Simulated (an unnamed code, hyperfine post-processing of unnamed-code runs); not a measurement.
# MgF2: muon and muonium states

Wanted: stable muon positions in MgF2, their energies and their couplings to electrons and nuclei. The muon is a hydrogen atom in the runs.

Calculated with the unnamed code; DFT, PBE, plane-wave PAW, PAW set soft_2, spin-polarised where the cell is neutral, scalar-relativistic.

This is a report of a sequence of runs, with most program output left out.

In doubt: warnings of the run leave room for a lower electronic state (step 5), so energies may not be the lowest and differences between runs may mislead.

### Step 1. The structure

The cell holds 25 atoms: 8 Mg, 16 F and 1 H. Its edges and angles: a = 6.104 Å, b = 7.218 Å, c = 7.218 Å, α = 100.3°, β = 65.0°, γ = 115.0°. It derives from MgF2 (Sellaite). Nearest the centre at fractional (0.047, 0.848, 0.764): H25 at 0.00 Å, F14 at 1.75 Å, F10 at 1.81 Å, F23 at 1.83 Å, Mg7 at 1.83 Å, F9 at 1.86 Å, Mg2 at 2.49 Å, Mg1 at 2.53 Å. The cell carries charge +1.

### Step 2. Start at (0.047, 0.848, 0.764), cell charge +1

The muon is put into a void, 1.75 Å from the nearest atom. The cell has one electron fewer, as for a bare positive muon.

File input.yaml:

```yaml
crystal:
  lattice:
    - [0.0, 0.0, 6.104]
    - [-4.625, -4.625, -3.052]
    - [4.625, -4.625, 3.052]
  atoms:
    - { symbol: Mg, position: [0.0, 0.0, 0.5] }
    - { symbol: Mg, position: [0.5, 0.0, 0.5] }
    - { symbol: Mg, position: [0.0, 0.5, 0.0] }
    - { symbol: Mg, position: [0.5, 0.5, 0.0] }
    - { symbol: Mg, position: [0.0, 0.5, 0.5] }
    - { symbol: Mg, position: [0.5, 0.5, 0.5] }
    - { symbol: Mg, position: [0.0, 0.0, 0.0] }
    - { symbol: Mg, position: [0.5, 0.0, 0.0] }
[... 13 atom lines left out ...]
    - { symbol: F, position: [0.3485, 0.197, 0.5] }
    - { symbol: F, position: [0.8485, 0.697, 0.0] }
    - { symbol: F, position: [0.3485, 0.697, 0.0] }
    - { symbol: H, position: [0.04688, 0.84849, 0.76406] }
total_charge: 1
kpoints:
  mp_grid: { grid: [2, 2, 2] }
scf:
  lower_state_search: "off"
  occupations: { method: fermi_dirac, width: 0.02 }
hamiltonian:
  xc: pbe
output:
  efg: { contact_densities: true, quadrupole_moments_barn: { Mg: 0.1994 } }
  forces: true
# [... lines on directions and stored grids left out ...]
relax:
  f_tol: 0.03
  max_steps: 35
```

Launch:

```bash
> dft run input.yaml --threads 2 --pin off --max-ram 5120MiB --backend cpu --events-out ev --progress --plain --runs-dir out
```

It took 56 s on 2 threads of Arm Neoverse V2, shared host; peak memory 0.75 GiB.

Relaxation path:

```
step  energy less that of the first step (eV)  largest force component (eV/Å)
   1                                   0.0000                          3.5043
   2                                  -1.3248                          1.5976
   3                                  -2.1575                          1.5206
   4                                  -2.0252                          5.8805
   5                                  -2.4878                          1.2862
   6                                  -2.7299                          0.6404
   7                                  -2.9374                          0.1890
   8                                  -2.9625                          0.0261
   9                                  -2.9625                          0.0258
```

Relaxation step 4 was tried and not accepted.

The atoms that moved most (Å):

```
atom      dx      dy      dz  length
 H25   0.374   0.499  -0.027   0.624
 F23  -0.431   0.261   0.001   0.504
 F14   0.400  -0.304   0.001   0.502
 F12  -0.189  -0.111   0.017   0.220
 F11  -0.189  -0.111  -0.015   0.220
  F9  -0.083  -0.171   0.022   0.192
 Mg7   0.005  -0.191   0.001   0.191
 F10  -0.083  -0.171  -0.020   0.191
```

The relaxed structure:

```
Mg F H
1.0
     0.00000    0.00000    6.10400
    -4.62500   -4.62500   -3.05200
     4.62500   -4.62500    3.05200
Mg F H
8 16 1
Direct
  0.99447 0.00869 0.50935
  0.50523 0.00868 0.50934
  0.00928 0.49918 0.99175
  0.49854 0.49921 0.99174
  0.00398 0.48766 0.48006
  0.50393 0.50306 0.49556
  0.99969 0.02019 0.02118
  0.49982 0.00477 0.00548
  0.86113 0.02749 0.81250
  0.35419 0.02745 0.81249
  0.86649 0.53243 0.29460
  0.37172 0.53248 0.29460
  0.64067 0.80732 0.52639
  0.10852 0.79270 0.57608
  0.64875 0.31501 0.01786
  0.14206 0.31124 0.02752
  0.13731 0.97544 0.20653
  0.63196 0.97543 0.20652
  0.14263 0.48030 0.68862
  0.64943 0.48031 0.68862
  0.86167 0.19663 0.47366
  0.35503 0.19286 0.48318
  0.89525 0.71528 0.92518
  0.36313 0.70054 0.97463
  0.00202 0.75415 0.75061
```

Nearest to the muon at the end: F 1.17 Å, F 1.17 Å, F 2.37 Å, F 2.37 Å, F 2.37 Å, F 2.37 Å. The second moment of the nuclear dipoles gives a zero-field width Δ of 1.443 μs⁻¹; so close to fluorine the signal oscillates rather than decays.

With ¹⁹F at 1.17 Å, ¹⁹F at 1.17 Å, ¹⁹F at 2.37 Å, ¹⁹F at 2.37 Å, ¹⁹F at 2.37 Å and ¹⁹F at 2.37 Å as the nearest spin-1/2 nuclei, the zero-field signal is simulated from their dipoles alone.

Zero field, powder, muon with the nuclei of the cluster table alone, static positions. Muon polarisation, P(t) against time:

time (μs), muon polarisation, P(t) and a bar:
```
      0.0      0.991 ##############################
      0.5      0.577 #################
      1.0      0.143 ####
      1.5      0.415 ############
      2.0      0.642 ###################
      2.5      0.351 ##########
      3.0      0.208 ######
      3.5      0.357 ###########
      4.0      0.240 #######
      4.5      0.054 #
      5.0      0.286 ########
      5.5      0.481 ##############
      6.0      0.204 ######
      6.5      0.013 
      7.0      0.243 #######
      7.5      0.352 ##########
      8.0      0.133 ####
      8.5      0.048 #
      9.0      0.177 #####
      9.5      0.185 #####
     10.0      0.101 ###
     10.5      0.133 ####
     11.0      0.191 #####
     11.5      0.179 #####
     12.0      0.200 ######
     12.5      0.240 #######
     13.0      0.195 ######
     13.5      0.146 ####
     14.0      0.182 #####
     14.5      0.210 ######
     15.0      0.173 #####
```

The relaxation ends 118 meV an atom lower, with a largest force component of 0.026 eV/Å.

### Step 3. Start at (0.047, 0.848, 0.764), neutral cell

The muon is put into a void, 1.75 Å from the nearest atom. The cell keeps the electron, as for muonium.

Changes to input.yaml since step 2:

```diff
@@ -30,4 +30,5 @@
     - { symbol: F, position: [0.3485, 0.697, 0.0] }
-    - { symbol: H, position: [0.04688, 0.84849, 0.76406] }
-total_charge: 1
+    - { symbol: H, position: [0.04688, 0.84849, 0.76406], spin: 0.8 }
+magnetization:
+  spin_polarized: true
 kpoints:
```

It took 74 s on 2 threads; peak memory 0.88 GiB; 2.4 min of CPU time.

The steps of the relaxation:

```
step  energy less that of the first step (eV)  largest force component (eV/Å)
   1                                   0.0000                          1.2087
   2                                  -0.4545                          0.5410
   3                                  -0.5870                          0.1808
   4                                  -0.6421                          0.0745
   5                                  -0.6470                          0.0099
```

The atoms that moved most (Å):

```
atom      dx      dy      dz  length
 H25   0.367   0.495  -0.022   0.617
 F23   0.183  -0.225   0.001   0.290
 F14  -0.215   0.187   0.001   0.285
 F18  -0.094  -0.072   0.009   0.118
 F17  -0.093  -0.071  -0.007   0.118
 F11   0.064   0.031   0.007   0.071
 F12   0.064   0.031  -0.006   0.071
 F15  -0.062  -0.001   0.001   0.062
```

Final coordinates:

```xyz
25
Lattice="0.0000 0.0000 6.1040 -4.6250 -4.6250 -3.0520 4.6250 -4.6250 3.0520" Properties=species:S:1:pos:R:3 pbc="T T T"
Mg    2.2804   -2.3107    1.5227
Mg    2.2802   -2.3107    4.5829
Mg   -2.3103   -2.3553   -1.5215
Mg   -2.3104   -2.3553    1.5231
Mg    0.0030   -4.6331    0.0010
Mg    0.0004   -4.6328    3.0530
Mg   -0.0342   -0.0321    0.0011
Mg   -0.0292   -0.0344    3.0531
F     3.6923   -3.7186    7.6190
F     3.6910   -3.7200    4.5916
F    -0.8473   -3.6830    4.5854
F    -0.8475   -3.6831    1.5204
F    -1.4279   -6.0123    3.0526
F    -1.6166   -5.8393    0.0007
F    -1.4635   -1.4026    3.0529
F    -1.4509   -1.4072    0.0009
F     0.8178   -0.9826    1.5194
F     0.8176   -0.9827    4.5865
F     0.9013   -5.5737    1.5372
F     0.9001   -5.5749    4.5693
F     1.4192   -3.2580    6.1049
F     1.4347   -3.2645    3.0529
F    -3.0408   -3.4490    3.0527
F    -3.2269   -3.2788    0.0007
H    -0.0230   -6.9632    0.0061
```

Nearest to the muon at the end: F 1.95 Å, F 1.95 Å, F 2.26 Å, F 2.26 Å, F 2.26 Å, F 2.27 Å. The cell keeps 1.00 μB; muon coupling A_iso 4507 MHz.

### Step 4. Start at (0.750, 0.000, 1.000), cell charge +1

The muon is put 1.29 Å from its nearest atom, a rough guess at a bonding site. The cell has one electron fewer, as for a bare positive muon.

Changes to input.yaml since step 3:

```diff
@@ -30,5 +30,4 @@
     - { symbol: F, position: [0.3485, 0.697, 0.0] }
-    - { symbol: H, position: [0.04688, 0.84849, 0.76406], spin: 0.8 }
-magnetization:
-  spin_polarized: true
+    - { symbol: H, position: [0.75, 0.0, 1.0] }
+total_charge: 1
 kpoints:
@@ -43,3 +42,2 @@
   forces: true
-# [... lines on directions and stored grids left out ...]
 relax:
```

Run time: 18 s. Hardware: 2 threads; peak memory 0.66 GiB.

Relaxation path:

```
step  energy less that of the first step (eV)  largest force component (eV/Å)
   1                                   0.0000                          6.3945
   2                                  -1.5356                          3.4835
   3                                  -2.0942                          0.9527
   4                                  -2.1427                          0.0841
   5                                  -2.1419                          0.0525
   6                                  -2.1435                          0.0022
```

Relaxation step 5 was tried and not accepted.

The run keeps the 8 symmetry operations that it works with, so distortions that break them were not tested.

The atoms that moved most (Å):

```
atom      dx      dy      dz  length
 Mg8   0.000   0.000  -0.234   0.234
 Mg7   0.000   0.000   0.234   0.234
  F9   0.112  -0.112   0.000   0.159
 F18  -0.112   0.112   0.000   0.159
 F10  -0.048   0.048   0.000   0.067
 F17   0.048  -0.048   0.000   0.067
 F24  -0.030  -0.030  -0.017   0.045
 F23  -0.030  -0.030   0.017   0.045
```

Nearest to the muon at the end: F 1.13 Å, F 1.13 Å, Mg 1.76 Å, Mg 1.76 Å, F 2.48 Å, F 2.48 Å. The second moment of the nuclear dipoles gives a zero-field width Δ of 1.590 μs⁻¹; so close to fluorine the signal oscillates rather than decays.

### Step 5. Start at (0.750, 0.000, 1.000), neutral cell

The electron is added to the relaxed positive state, to see whether it binds there.

File input.yaml:

```yaml
crystal:
  lattice:
    - [0.0, 0.0, 6.104]
    - [-4.625, -4.625, -3.052]
    - [4.625, -4.625, 3.052]
  atoms:
    - { symbol: Mg, position: [-0.0012994133, 0.0, 0.5025988266] }
    - { symbol: Mg, position: [0.5012994133, 0.0, 0.4974011734] }
    - { symbol: Mg, position: [-0.0015602786, 0.4968794429, 0.0] }
    - { symbol: Mg, position: [0.5015602786, 0.5031205571, 0.0] }
    - { symbol: Mg, position: [0.0, 0.5, 0.5] }
    - { symbol: Mg, position: [0.5, 0.5, 0.5] }
    - { symbol: Mg, position: [0.0383257064, 0.0, 0.0] }
    - { symbol: Mg, position: [0.4616742936, 0.0, 0.0] }
[... 13 atom lines left out ...]
    - { symbol: F, position: [0.3468721749, 0.1937443499, 0.5] }
    - { symbol: F, position: [0.8545575255, 0.7033873378, 0.0] }
    - { symbol: F, position: [0.3488298123, 0.7033873378, 0.0] }
    - { symbol: H, position: [0.75, 0.0, 1.0], spin: 0.8 }
magnetization:
  spin_polarized: true
kpoints:
  mp_grid: { grid: [2, 2, 2] }
scf:
  lower_state_search: "off"
  occupations: { method: fermi_dirac, width: 0.02 }
hamiltonian:
  xc: pbe
output:
  efg: { contact_densities: true, quadrupole_moments_barn: { Mg: 0.1994 } }
  forces: true
# [... lines on directions and stored grids left out ...]
relax:
  f_tol: 0.03
  max_steps: 35
```

Elapsed: 2.3 min, on 2 threads; peak memory 0.79 GiB.

Relaxation path:

```
step  energy less that of the first step (eV)  largest force component (eV/Å)
   1                                   0.0000                          0.6217
   2                                  -0.0292                          0.4602
   3                                  -0.0933                          0.7404
   4                                  -0.6762                          1.1541
   5                                  -1.1249                          0.6136
   6                                  -1.1634                          0.1866
   7                                  -1.1676                          0.0492
   8                                  -1.1675                          0.0514
   9                                  -1.1681                          0.0007
```

Relaxation step 8 was tried and not accepted.

Forces are held to the 8 operations that the run works with; a distortion that breaks them can't arise in this run.

The atoms that moved most (Å):

```
atom      dx      dy      dz  length
  F9  -0.279   0.279   0.000   0.395
 F18   0.279  -0.279   0.000   0.395
 Mg2   0.088  -0.088   0.000   0.125
 Mg1  -0.088   0.088   0.000   0.125
 Mg7   0.000   0.000  -0.118   0.118
 Mg8   0.000   0.000   0.118   0.118
 F10   0.054  -0.054   0.000   0.077
 F17  -0.054   0.054   0.000   0.077
```

The relaxed structure:

```
Mg F H
1.0
     0.00000    0.00000    6.10400
    -4.62500   -4.62500   -3.05200
     4.62500   -4.62500    3.05200
Mg F H
8 16 1
Cartesian
  2.2363 -2.2363 1.5260
  2.3887 -2.3887 4.5780
  -2.2716 -2.2716 -1.5260
  -2.3534 -2.3534 1.5260
  0.0000 -4.6250 0.0000
  0.0000 -4.6250 3.0520
  0.0000 0.0000 0.1159
  0.0000 0.0000 2.9361
  3.5470 -3.5470 7.6300
  3.7206 -3.7206 4.5780
  -0.9157 -3.7067 4.5780
  -0.9183 -3.7093 1.5260
  -1.3912 -6.0162 3.0520
  -1.3912 -6.0162 0.0000
  -1.3969 -1.3969 3.0121
  -1.3969 -1.3969 0.0399
  0.9044 -0.9044 1.5260
  1.0780 -1.0780 4.5780
  0.9183 -5.5407 1.5260
  0.9157 -5.5433 4.5780
  1.3912 -3.2338 6.1040
  1.3912 -3.2338 3.0520
  -3.2281 -3.2281 3.0919
  -3.2281 -3.2281 -0.0399
  4.6250 -4.6250 7.6300
```

Nearest to the muon at the end: F 1.52 Å, F 1.52 Å, Mg 1.64 Å, Mg 1.64 Å, F 2.52 Å, F 2.52 Å. The cell's moment is 0.00 μB: the start moment was lost and the run ended unpolarised, so it gives no muonium coupling; whether a polarised solution lies lower at this site wasn't tested.

### Step 6. The sites together

```
start  cell charge  energy above the lowest of this charge (eV)  nearest atoms (Å)  A_iso (MHz)  Δ (μs⁻¹)
    1           +1                                         0.00     F 1.17, F 1.17            -     1.443
    1            0                                         0.00     F 1.95, F 1.95         4507         -
    2           +1                                         1.94     F 1.13, F 1.13            -     1.590
    2            0                                         2.81     F 1.52, F 1.52            -         -
```

### Step 7. What came out

- lowest site found, positive muon: F 1.17, F 1.17 Å; Δ 1.443 μs⁻¹
- lowest site found, muonium: F 1.95, F 1.95 Å; A_iso 4507 MHz

In words: The positive muon sits between two fluorines, the F–μ–F state. The lowest neutral state keeps 101 % of free muonium's measured coupling (4463 MHz, which PBE overshoots by a few per cent), a compact atom in a cage. In zero field the polarisation of the positive muon would oscillate slowly, by dipolar coupling to the two nearest spins. Free of nuclear spins, muonium would precess near 14 MHz per mT in a weak transverse field; couplings to neighbouring nuclei split and damp that line. Only a few starting points were tried, so a lower site may exist. The muon is held at rest: its zero-point motion, several tenths of an eV, can reorder sites and changes contact couplings. A charged cell sits in a uniform background, and the muon's images lie only 6.1 Å apart, which can shift site energies by tenths of an eV. Semilocal functionals tend to spread the electron of a neutral centre too far.

[Logs are printed without paths, hosts, clocks, repeated set-up lines and the standing remarks that a program may print on its own settings, such as how far it seeks lower states.]

[Hosts, paths, dates, database ids (printed as entryN), source tags and the programs' standing remarks are cut or masked in the printed files.]
